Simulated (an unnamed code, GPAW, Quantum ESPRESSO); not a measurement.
# Angle-resolved view of monolayer SnO

How far below the vacuum do the levels of monolayer SnO lie, and where along the normal do they sit?

Method: DFT, PBEsol, plane-wave PAW, default files, scalar-relativistic, in the first sound run; inputs show where later runs differ, in the unnamed code, Quantum ESPRESSO 7.5 and GPAW 26.7.0.

### Step 1. Starting point

The cell holds 4 atoms: 2 Sn and 2 O. Its edges and angles: a = 3.799 Å, b = 3.799 Å, c = 17.736 Å, α = 90.0°, β = 90.0°, γ = 82.3°. It derives from SnO. How the cell was made: sheets cut from a layered crystal; 1 sheet. Regions: L1, 1 atom (1 Sn); L2, 2 atoms (2 O); L3, 1 atom (1 Sn). Vacuum lies along c.

Coordinates:

```cif
data_structure
_symmetry_space_group_name_H-M 'P 1'
_symmetry_Int_Tables_number 1
_cell_length_a 3.7986
_cell_length_b 3.7986
_cell_length_c 17.7355
_cell_angle_alpha 90.000
_cell_angle_beta 90.000
_cell_angle_gamma 82.315
_cell_volume 253.62
loop_
_atom_site_label
_atom_site_type_symbol
_atom_site_fract_x
_atom_site_fract_y
_atom_site_fract_z
_atom_site_occupancy
Sn1 Sn 0.00000 0.00000 0.57712 1
O2 O 0.93000 0.57000 0.50188 1
O3 O 0.57000 0.93000 0.50188 1
Sn4 Sn 0.55900 0.55900 0.42288 1
```

### Step 2. Relaxation

The cut or typed positions aren't at rest, and spectra shift with geometry, so the relaxation comes first. A dispersion term is on.

Contents of input.yaml:

```yaml
crystal:
  lattice:
    - [3.798631332, 0.0, 0.0]
    - [0.507972433, 3.764513781, 0.0]
    - [0.0, 0.0, 17.73552]
  atoms:
    - { symbol: Sn, position: [0.0, 0.0, 0.577119814] }
    - { symbol: O, position: [0.93, 0.57, 0.501880971] }
    - { symbol: O, position: [0.57, 0.93, 0.501880971] }
    - { symbol: Sn, position: [0.559, 0.559, 0.422880186] }
kpoints:
  mp_grid: { grid: [6, 6, 1] }
scf:
  occupations: { method: fermi_dirac, width: 0.02 }
  n_extra_bands: 8
hamiltonian:
  xc: pbesol
  pseudopotentials: { kind: paw }
  dispersion: d3bj
output:
  forces: true
  write_potential: true
  volumetric_format: []
relax:
  f_tol: 0.03
  max_steps: 45
  cell: { fix: [c, alpha, beta] }
```

Started as:

```console
$ dft run input.yaml --threads 8 --pin off --max-ram 14336MiB --backend cpu --events-out ev --progress --plain --runs-dir out
```

Numbers of over 12 decimals in the logs are rounded to 6 here.

The log of the run:

```text
scf.n_extra_bands = 8 over 20 filled bands (N_el = 40.0): the run solves 28 bands
Engine: dft, aarch64-unknown-linux-gnu
Pseudopotentials: kind: paw
Pseudopotential: Sn, paw, valence charge 14, recommended cutoff 420 eV (normal), Sn.paw
Pseudopotential: O, paw, valence charge 6, recommended cutoff 420 eV (normal), O.paw
Functional definition: PBEsol
  exchange = pbesol_x
  correlation = pbesol_c
Crystal: 4 atoms, lattice volume = 253.618 Å³
Basis set: ecut = 420 eV, 4975 PW (Γ), exchange–correlation on 54×54×240 points (8 copies of the dense FFT grid, shifted against one another)
Bands: 28, of which v1, the nominal top of the filled ones, is band 20 counted from 1 (19 counted from 0)
Symmetry: 2 space group operations
Space group: Cm (ITA 8), of the structure as read, at distance tolerance 6.3e-5 Å
k-points: 13 of 36 (time reversal used)
Non-local potential: Sn, projectors of the file, l = 0: 2, l = 1: 2, l = 2: 2, l = 3: 2
Non-local potential: O, projectors of the file, l = 0: 2, l = 1: 2, l = 2: 1
PAW form: soft (Blöchl's): semilocal exchange-correlation on the pseudo side does not see the compensation charge
PAW frozen core: Sn, regenerated for the run's functional, and the local potential with it (the file was generated under x = pbe(κ = 0.804, μ = 0.219515), c = pbe(β = 0.066725))
PAW frozen core: O, regenerated for the run's functional, and the local potential with it (the file was generated under x = pbe(κ = 0.804, μ = 0.219515), c = pbe(β = 0.066725))
PAW one-centre angular grid: Sn, 590 points (default); XC on 64 Gauss nodes
PAW one-centre angular grid: O, 110 points (default); XC on 64 Gauss nodes
Initial density: superposition of atomic densities (neutral atoms: chi_scale 0, normalization atom), corrected by the library's trained network
Initial wavefunctions: pseudopotential atomic-orbital guess
Functional: x = pbesol(κ = 0.804, μ = 0.123457), c = pbesol(β = 0.046)
SCF iter   1: F=—  HF=-13017.725603 eV  |F-HF|=—  |Δ(HF+E_count)|=         —  Δρ=6.68e-3  dr2=5.49e-2  ethr=1.77e-3  ⟨swp⟩=7.0  Hψ=1856  notcnv=0  defer=1
preconditioner: auto → LDOS  [metal: Δε(μ)=0.034 eV  Ē_g=18.027 eV  σ=0.020 eV  W_gap=0.36  n_scr=38 (ndim 8)  ℏωp=14.7 eV  f_vac=0.633  D(μ)=1.79/eV (n_scr^D=6)  β→1.0]
SCF iter   2: F=—  HF=-13017.719519 eV  |F-HF|=—  |Δ(HF+E_count)|=   6.08e-3  Δρ=4.44e-3  dr2=4.10e-2  ethr=1.37e-4  ⟨swp⟩=3.0  Hψ=857  notcnv=0  defer=32
SCF iter   3: F=—  HF=-13017.712556 eV  |F-HF|=—  |Δ(HF+E_count)|=   6.96e-3  Δρ=6.95e-4  dr2=1.27e-3  ethr=1.02e-4  ⟨swp⟩=2.0  Hψ=509  notcnv=0  defer=32
SCF iter   4: F=—  HF=-13017.712808 eV  |F-HF|=—  |Δ(HF+E_count)|=   2.52e-4  Δρ=1.34e-4  dr2=4.07e-5  ethr=3.17e-6  ⟨swp⟩=2.6  Hψ=513  notcnv=0  defer=32
SCF iter   5: F=—  HF=-13017.712725 eV  |F-HF|=—  |Δ(HF+E_count)|=   8.33e-5  Δρ=5.96e-5  dr2=1.24e-5  ethr=1.02e-7  ⟨swp⟩=2.0  Hψ=638  notcnv=0  defer=32
SCF iter   6: F=—  HF=-13017.712725 eV  |F-HF|=—  |Δ(HF+E_count)|=   3.50e-7  Δρ=1.14e-5  dr2=5.00e-7  ethr=3.09e-8  ⟨swp⟩=2.0  Hψ=610  notcnv=0  defer=32
SCF iter   7: F=-13017.712726 eV  HF=-13017.712726 eV  |F-HF|=1.13e-7  |Δ(HF+E_count)|=   1.02e-6  Δρ=4.77e-6  dr2=6.25e-8  ethr=2.50e-10  ⟨swp⟩=11.0  Hψ=2467  notcnv=0
SCF 1 converged in 7 iterations: F = -13017.712726 eV  dr2 = 6.25e-8
  greatest PAW one-centre occupation: 0.993 electrons in one spin orbital (limit 2), on the Sn atom at site 0 (counted from 0), in its partial waves of l = 2
relax step   1: F+E_penalty+E_count = -13017.71272613 eV  Δ(F+E_penalty+E_count) = +0.000e0 eV  max|allowed force component| = 7.015e0 eV/Å  Δτ_max = 0.0000 Å  P = +2.137 GPa  Ω = 253.618 Å³  fix = [c, alpha, beta]  reactions: c -1.210 GPa; alpha -1.531, beta -1.531 GPa/rad  (7 SCF iters, dr2 threshold 1.00e-7 eV, accepted)
Crystal: 4 atoms, lattice volume = 252.705 Å³
Basis set: ecut = 420 eV, 4971 PW (Γ), exchange–correlation on 54×54×240 points (8 copies of the dense FFT grid, shifted against one another)
Initial density: handed on by an earlier stage of this run
Initial wavefunctions: those handed on with the density
iter 1 solved again at ethr=9.91e-4 eV; its pass at ethr=3.10e-3 eV (dr2=3.96e-1 eV) is discarded
SCF iter   1: F=—  HF=-13020.738422 eV  |F-HF|=—  |Δ(HF+E_count)|=         —  Δρ=1.28e-2  dr2=3.97e-1  ethr=9.91e-4  ⟨swp⟩=1.5  Hψ=2224  notcnv=0
preconditioner: auto → Resta (q_TF=auto, 2.007 Å⁻¹)  ε∞=1.6  [insulator: Δε(μ)=2.564 eV  Ē_g=18.643 eV  σ=0.020 eV  W_gap=1.00  n_scr=38 (ndim 8)  ℏωp=14.8 eV  f_vac=0.655  D(μ)=0.00/eV (n_scr^D=0)  ε∞_Penn≈1.6  vacuum switching on, ρ_ref=2.5e-2 e/Å³]
SCF iter   2: F=—  HF=-13020.625391 eV  |F-HF|=—  |Δ(HF+E_count)|=   1.13e-1  Δρ=5.44e-3  dr2=6.71e-2  ethr=9.91e-4  ⟨swp⟩=2.8  Hψ=590  notcnv=0
SCF iter   3: F=—  HF=-13020.617859 eV  |F-HF|=—  |Δ(HF+E_count)|=   7.53e-3  Δρ=3.71e-3  dr2=3.25e-2  ethr=1.68e-4  ⟨swp⟩=3.4  Hψ=725  notcnv=0  defer=26
SCF iter   4: F=—  HF=-13020.612446 eV  |F-HF|=—  |Δ(HF+E_count)|=   5.41e-3  Δρ=1.27e-3  dr2=2.21e-3  ethr=8.13e-5  ⟨swp⟩=2.0  Hψ=540  notcnv=0  defer=40
SCF iter   5: F=—  HF=-13020.612446 eV  |F-HF|=—  |Δ(HF+E_count)|=   5.14e-8  Δρ=3.69e-4  dr2=3.59e-4  ethr=5.52e-6  ⟨swp⟩=2.0  Hψ=493  notcnv=0  defer=40
SCF iter   6: F=—  HF=-13020.612368 eV  |F-HF|=—  |Δ(HF+E_count)|=   7.80e-5  Δρ=9.07e-5  dr2=1.42e-5  ethr=8.97e-7  ⟨swp⟩=2.2  Hψ=465  notcnv=0  defer=40
SCF iter   7: F=—  HF=-13020.612374 eV  |F-HF|=—  |Δ(HF+E_count)|=   6.50e-6  Δρ=2.21e-5  dr2=8.94e-7  ethr=3.56e-8  ⟨swp⟩=2.8  Hψ=641  notcnv=0  defer=40
SCF iter   8: F=-13020.612375 eV  HF=-13020.612375 eV  |F-HF|=1.31e-8  |Δ(HF+E_count)|=   6.35e-7  Δρ=4.85e-6  dr2=4.69e-8  ethr=1.00e-9  ⟨swp⟩=11.0  Hψ=2628  notcnv=0
SCF 2 converged in 8 iterations: F = -13020.612375 eV  dr2 = 4.69e-8
  greatest PAW one-centre occupation: 0.994 electrons in one spin orbital (limit 2), on the Sn atom at site 0 (counted from 0), in its partial waves of l = 2
relax step   2: F+E_penalty+E_count = -13020.61237504 eV  Δ(F+E_penalty+E_count) = -2.900e0 eV  max|allowed force component| = 2.815e0 eV/Å  Δτ_max = 0.1934 Å  P = +0.687 GPa  Ω = 252.705 Å³  energy of the carried Pulay correction = +6.804e-4 eV  fix = [c, alpha, beta]  reactions: c -0.168 GPa; alpha -0.788, beta -0.788 GPa/rad  (8 SCF iters, dr2 threshold 4.00e-7 eV, accepted)
Crystal: 4 atoms, lattice volume = 245.764 Å³
Basis set: ecut = 420 eV, 4779 PW (Γ), exchange–correlation on 54×54×240 points (8 copies of the dense FFT grid, shifted against one another)
iter 1 solved again at ethr=9.61e-4 eV; its pass at ethr=3.10e-3 eV (dr2=3.84e-1 eV) is discarded
[...]
SCF iter   8: F=-13021.350221 eV  HF=-13021.350221 eV  |F-HF|=1.30e-8  |Δ(HF+E_count)|=   4.00e-7  Δρ=3.91e-6  dr2=2.61e-8  ethr=1.00e-9  ⟨swp⟩=11.8  Hψ=2765  notcnv=0
SCF 3 converged in 8 iterations: F = -13021.350221 eV  dr2 = 2.61e-8
  greatest PAW one-centre occupation: 0.994 electrons in one spin orbital (limit 2), on the Sn atom at site 3 (counted from 0), in its partial waves of l = 2
relax step   3: F+E_penalty+E_count = -13021.35022124 eV  Δ(F+E_penalty+E_count) = -7.378e-1 eV  max|allowed force component| = 1.717e0 eV/Å  Δτ_max = 0.1950 Å  P = +1.595 GPa  Ω = 245.764 Å³  energy of the carried Pulay correction = +5.935e-3 eV  fix = [c, alpha, beta]  reactions: c +1.668 GPa; alpha +0.013, beta +0.013 GPa/rad  (8 SCF iters, dr2 threshold 4.00e-7 eV, accepted)
[...]
relax step   4: F+E_penalty+E_count = -13021.52959800 eV  Δ(F+E_penalty+E_count) = -1.794e-1 eV  max|allowed force component| = 5.277e-2 eV/Å  Δτ_max = 0.0785 Å  P = +0.011 GPa  Ω = 250.416 Å³  energy of the carried Pulay correction = +2.397e-3 eV  fix = [c, alpha, beta]  reactions: c +0.044 GPa; alpha +0.007, beta +0.007 GPa/rad  (7 SCF iters, dr2 threshold 4.00e-7 eV, accepted)
[...]
relax step   5: F+E_penalty+E_count = -13021.53020621 eV  Δ(F+E_penalty+E_count) = -6.082e-4 eV  max|allowed force component| = 8.120e-4 eV/Å  Δτ_max = 0.0037 Å  P = -0.019 GPa  Ω = 250.139 Å³  energy of the carried Pulay correction = +2.606e-3 eV  fix = [c, alpha, beta]  reactions: c -0.029 GPa; alpha +0.001, beta +0.001 GPa/rad  (5 SCF iters, dr2 threshold 1.74e-7 eV, accepted)
[...]
relax step   6: F+E_penalty+E_count = -13021.53797416 eV  Δ(F+E_penalty+E_count) = -7.768e-3 eV  max|allowed force component| = 2.058e-3 eV/Å  Δτ_max = 0.0000 Å  P = +0.035 GPa  Ω = 250.139 Å³  fix = [c, alpha, beta]  reactions: c -0.004 GPa; alpha +0.001, beta +0.001 GPa/rad  stress off target by 1.57e-1 GPa on what of the cell is left free  SCF on the basis re-selected at this cell (its energy is not comparable with the rows above)  (7 SCF iters)
[...]
relax step   7: F+E_penalty+E_count = -13021.53802993 eV  Δ(F+E_penalty+E_count) = -5.577e-5 eV  max|allowed force component| = 3.755e-3 eV/Å  Δτ_max = 0.0008 Å  P = +0.001 GPa  Ω = 250.565 Å³  energy of the carried Pulay correction = -3.873e-4 eV  fix = [c, alpha, beta]  reactions: c -0.014 GPa; alpha +0.000, beta +0.000 GPa/rad  (5 SCF iters, dr2 threshold 6.15e-8 eV, accepted)
iter 1 solved again at ethr=6.86e-7 eV; its pass at ethr=3.10e-3 eV (dr2=2.75e-4 eV) is discarded
SCF iter   1: F=—  HF=-13021.538441 eV  |F-HF|=—  |Δ(HF+E_count)|=         —  Δρ=1.55e-5  dr2=5.06e-8  ethr=6.86e-7  ⟨swp⟩=3.1  Hψ=2958  notcnv=0
eigensolver tolerance schedule: the retry pair's looser diagonalisation over-reported the residual by 5423.70 of it (diagonalisation noise at an unbounded share of the residual, at the tolerance the schedule requests for it); recorded, not acted on — ethr = c·dr2/N_el stays at c = 1.0e-1
preconditioner: auto → Resta (q_TF=auto, 2.009 Å⁻¹)  ε∞=1.6  [insulator: Δε(μ)=3.071 eV  Ē_g=18.877 eV  σ=0.020 eV  W_gap=1.00  n_scr=38 (ndim 8)  ℏωp=14.8 eV  f_vac=0.656  D(μ)=0.00/eV (n_scr^D=0)  ε∞_Penn≈1.6  vacuum switching on, ρ_ref=2.6e-2 e/Å³]
SCF iter   2: F=—  HF=-13021.538369 eV  |F-HF|=—  |Δ(HF+E_count)|=   7.20e-5  Δρ=7.94e-6  dr2=1.52e-8  ethr=1.27e-10  ⟨swp⟩=3.9  Hψ=964  notcnv=0
SCF iter   3: F=—  HF=-13021.538401 eV  |F-HF|=—  |Δ(HF+E_count)|=   3.26e-5  Δρ=3.15e-6  dr2=2.49e-8  ethr=3.81e-11  ⟨swp⟩=2.9  Hψ=750  notcnv=0
SCF iter   4: F=—  HF=-13021.538403 eV  |F-HF|=—  |Δ(HF+E_count)|=   1.37e-6  Δρ=7.11e-7  dr2=4.63e-10  ethr=3.81e-11  ⟨swp⟩=2.5  Hψ=524  notcnv=0
SCF iter   5: F=—  HF=-13021.538403 eV  |F-HF|=—  |Δ(HF+E_count)|=   5.85e-7  Δρ=2.91e-7  dr2=1.57e-10  ethr=1.16e-12  ⟨swp⟩=3.4  Hψ=716  notcnv=0
SCF iter   6: F=-13021.538403 eV  HF=-13021.538403 eV  |F-HF|=4.74e-9  |Δ(HF+E_count)|=   1.94e-9  Δρ=5.33e-8  dr2=8.33e-12  ethr=1.00e-12  ⟨swp⟩=7.5  Hψ=2160  notcnv=0
SCF 8 converged in 6 iterations: F = -13021.538403 eV  dr2 = 8.33e-12
relax step   8: F+E_penalty+E_count = -13021.53840328 eV  Δ(F+E_penalty+E_count) = -3.734e-4 eV  max|allowed force component| = 3.747e-3 eV/Å  Δτ_max = 0.0000 Å  P = +0.003 GPa  Ω = 250.565 Å³  fix = [c, alpha, beta]  reactions: c -0.013 GPa; alpha +0.000, beta +0.000 GPa/rad  stress off target by 1.17e-2 GPa on what of the cell is left free  SCF on the basis re-selected at this cell (its energy is not comparable with the rows above)  (6 SCF iters)
basis re-selected at this cell: Δ(F+E_penalty+E_count) = -3.734e-4 eV, ΔP = +0.002 GPa vs the last step (what re-selecting the basis moved, of the pressure what is left beyond the Pulay correction that the steps carried, after the strain that the cell walked since its last selection, with what the two solves' SCF thresholds leave and, on support functions, any second-order correction that the steps lacked; it is no m [...]
WARN: The output density's exchange-correlation potential varies sharply where the density is thin. Do not read a vacuum level from v_tot or v_xc, or from such a field of the output density. On a cell that repeats whose density bears no net charge and no dipole along the vacuum's axis use v_es (v_loc + v_h of the components); under efield.dipole_correction with no amplitude use v_es + v_field, which holds any externa [...]
SCF converged after 6 iterations
Free energy (F): -13021.538403 eV
Harris-Foulkes:  -13021.538403 eV  (|F-HF|=4.74e-9)
Internal energy: -13021.538403 eV  (E = F + TS)
E sigma→0 (E₀):  -13021.538403 eV
Fermi energy:    -0.035649 eV
--- Per-component energies (eV) ---
  E_band       = -589.306268
  E_kinetic    = 723.758956
  E_local      = -21289.203014  (includes V_loc(G=0)·N_el)
  E_nonlocal   = 36.151358
  E_hartree    = 10549.669477
  E_xc         = -904.021776
  E_vxc        = -380.305516  (∫ρ·V_xc dr)
  E_paw        = -8433.979990  (= ΣΔE_a)
  E_vpaw       = -779.051805  (= ΣTr[D̂ρ^β])
  E_aug_tail   = 0.004847  (compensation charges beyond the density's cutoff)
  E_ewald      = 6295.889378
  E_disp       = -0.447894  (pairwise vdW)
  E_core_change = 0.640255  (= ΣΔE_core)
  E_smearing   = -0.000000  (= −TS)
  E_closure    = 0.000000  (closes the sum)
  Σ components = -13021.538403   (vs F -13021.538403, Δ=0.00e0)
--- Forces (eV/Å), atoms counted from 1 ---
  atom   1  Sn    -0.00019371    -0.00016933    -0.00357332
  atom   2  O      0.00008561    -0.00002639    -0.00008721
  atom   3  O     -0.00001471     0.00008837    -0.00008721
  atom   4  Sn     0.00012281     0.00010735     0.00374729
  max |Σ_I F_I| component: 4.59e-7 eV/Å
--- Stress (GPa, compression-positive) ---
        0.010184      -0.001357      -0.000239
       -0.001357       0.010550      -0.000209
       -0.000239      -0.000209      -0.012507
  P = ⅓ Tr σ = 0.0027 GPa (0.027 kbar)
--- Band table (eV; the first three rows and the last of 13) ---
  k-point 0: bands = [... 16 lower, -3.7690, -3.2982, -3.2973, -1.6472, 1.6932, 1.7076, 3.8443, 3.9773, ... 4 higher]
  k-point 1: bands = [... 16 lower, -4.0613, -3.5538, -3.2584, -1.6031, 2.2432, 2.3346, 3.0920, 4.1949, ... 4 higher]
  k-point 2: bands = [... 16 lower, -4.6452, -4.2108, -2.8738, -1.6234, 1.9558, 2.2820, 3.5817, 3.9226, ... 4 higher]
  k-point 12: bands = [... 16 lower, -2.6260, -2.6254, -2.1846, -2.1843, 1.5614, 1.5615, 3.7256, 3.7258, ... 4 higher]
--- Relaxed structure (6 steps of the walk, 6 accepted, 2 SCFs on fresh bases) ---
  F+E_penalty+E_count = -13021.53840328 eV   max|allowed force component| = 3.747e-3 eV/Å   (the final SCF, on the basis selected at the relaxed cell)
  cell:  # Å, volume = 250.5652 Å³
    - [3.750265, -0.251765, 0]
    - [0.252001, 3.750250, 0]
    - [0, 0, 17.73552]
  atoms:
    - { symbol: Sn, position: [0.014759, 0.014759, 0.567431] }
    - { symbol: O, position: [1.014746, 0.514752, 0.500941] }
    - { symbol: O, position: [0.514752, 1.014746, 0.500941] }
    - { symbol: Sn, position: [0.514743, 0.514743, 0.434450] }
```

It took 15 s on 8 threads of Arm Neoverse N1, shared host; peak memory 0.69 GiB; 1.7 min of CPU time.

The steps of the relaxation:

| step | energy less that of the first step (eV) | largest force component (eV/Å) | pressure (GPa) | volume (Å³) |
| --- | --- | --- | --- | --- |
| 1 | 0.0000 | 7.0146 | 2.14 | 253.62 |
| 2 | -2.8996 | 2.8150 | 0.69 | 252.70 |
| 3 | -3.6375 | 1.7165 | 1.60 | 245.76 |
| 4 | -3.8169 | 0.0528 | 0.01 | 250.42 |
| 5 | -3.8175 | 0.0008 | -0.02 | 250.14 |
| 6* | -3.8252 | 0.0021 | 0.03 | 250.14 |
| 7 | -3.8253 | 0.0038 | 0.00 | 250.57 |
| 8* | -3.8257 | 0.0037 | 0.00 | 250.57 |

Relaxation steps marked * repeat the geometry before them on a plane-wave basis chosen anew for their cell, so energy and pressure can jump there.

Forces are held to the 2 operations that the run works with; a distortion that breaks them can't arise in this run.

| cell as run | before | after | change |
| --- | --- | --- | --- |
| a (Å) | 3.799 | 3.759 | -1.1 % |
| b (Å) | 3.799 | 3.759 | -1.1 % |
| γ (°) | 82.32 | 90.00 | +9.3 % |

The atoms that moved most (Å, along periodic axes as changes of fractional coordinates times the final cell, across vacuum about the mean position):

| atom | dx | dy | dz | length |
| --- | --- | --- | --- | --- |
| O3 | -0.186 | 0.332 | -0.017 | 0.381 |
| O2 | 0.304 | -0.229 | -0.017 | 0.381 |
| Sn4 | -0.177 | -0.155 | 0.205 | 0.312 |
| Sn1 | 0.059 | 0.052 | -0.172 | 0.189 |

Final coordinates:

```xyz
4
Lattice="3.7503 -0.2518 0.0000 0.2520 3.7502 0.0000 0.0000 0.0000 17.7355" Properties=species:S:1:pos:R:3
Sn    0.0591    0.0516   10.0637
O     3.9353    1.6750    8.8844
O     2.1862    3.6760    8.8844
Sn    2.0601    1.8008    7.7052
```

This step gave:

```
free energy                                                         : -13021.5384 eV
Fermi energy                                                        : -0.03565 eV
symmetry operations                                                 : 2
pressure                                                            : 0.002742 GPa
gap on the k-mesh                                                   : 3.071 eV
ionisation potential, upper face                                    : 5.555 eV
upper vacuum level less the lowest empty level (Kohn–Sham affinity) : 2.485 eV
ionisation potential, lower face                                    : 5.555 eV
```

The relaxation ends with a largest force component of 0.0037 eV/Å.

(Part 1 of 7 ends here.)

[Logs are printed without paths, hosts, clocks, repeated set-up lines and the standing remarks that a program may print on its own settings, such as how far it seeks lower states.]

[Hosts, paths, dates, database ids (printed as entryN), source tags and the programs' standing remarks are cut or masked in the printed files.]

[Maps of the electrostatic potential energy from the unnamed code leave out the sawtooth potential of an applied field or a dipole correction, so their vacuum need not be flat; work functions include it.]
